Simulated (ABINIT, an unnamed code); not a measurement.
An input for ABINIT 10.8.3 (Ba2SrWO6 (R-3)):

```
acell 3*1.0 Angstrom
rprim 
  3.108866162398 1.794904715713 4.968253647208
  -3.108866162398 1.794904715713 4.968253647208
  0.000000000000 -3.589809431492 4.968253647184
ntypat 4
znucl 56 38 74 8
natom 10
typat 1 1 2 3 4 4 4 4 4 4
xred 
  0.746828000000 0.746828000000 0.746828000000
  0.253172000000 0.253172000000 0.253172000000
  0.000000000000 0.000000000000 0.000000000000
  0.500000000000 0.500000000000 0.500000000000
  0.782256000000 0.285898000000 0.660721000000
  0.714102000000 0.339279000000 0.217744000000
  0.285898000000 0.660721000000 0.782256000000
  0.660721000000 0.782256000000 0.285898000000
  0.339279000000 0.217744000000 0.714102000000
  0.217744000000 0.714102000000 0.339279000000
pp_dirpath "pseudos"
pseudos "Ba.upf, Sr.upf, W.upf, O.upf"
ecut 36
ngkpt 4 4 4
nshiftk 1
shiftk 0 0 0
kptopt 1
chksymbreak 0
istwfk *1
occopt 1
irdwfk 1
optdriver 3
nband 197
ecuteps 5.2
inclvkb 2
awtr 1
symchi 1
indata_prefix "in"
outdata_prefix "out"
tmpdata_prefix "tmp"
```

```sh
OMP_NUM_THREADS=1 mpirun -n 8 abinit run.abi > log
```

Q: How long will it take on 8 MPI ranks of AMD EPYC 9R45, shared host, and how much memory?

It took 7.1 min; on shared hardware allow 3.5 min to 14 min. Peak host memory was 13 GiB.

[Paths, hosts, dates, memory and timing lines, banners, echoed tables and standing remarks are left out of the program output.]

[Logs are printed without paths, hosts, clocks, repeated set-up lines and the standing remarks that a program may print on its own settings, such as how far it seeks lower states.]

[Runs of the session that timed out or met a known fault of the program may be left out.]

[Hosts, paths, dates, database ids (printed as entryN), source tags and the programs' standing remarks are cut or masked in the printed files.]

[G0W0 gaps are taken among the corrected bands and points alone; a level outside them can change the order at an edge.]

[Where the unnamed code stands beside ABINIT at settings called matched, ABINIT's density can come from a denser mesh and the files from another edition; pairs whose starting gaps differed by over 0.03 eV were left out, so agreement reads better than it is.]
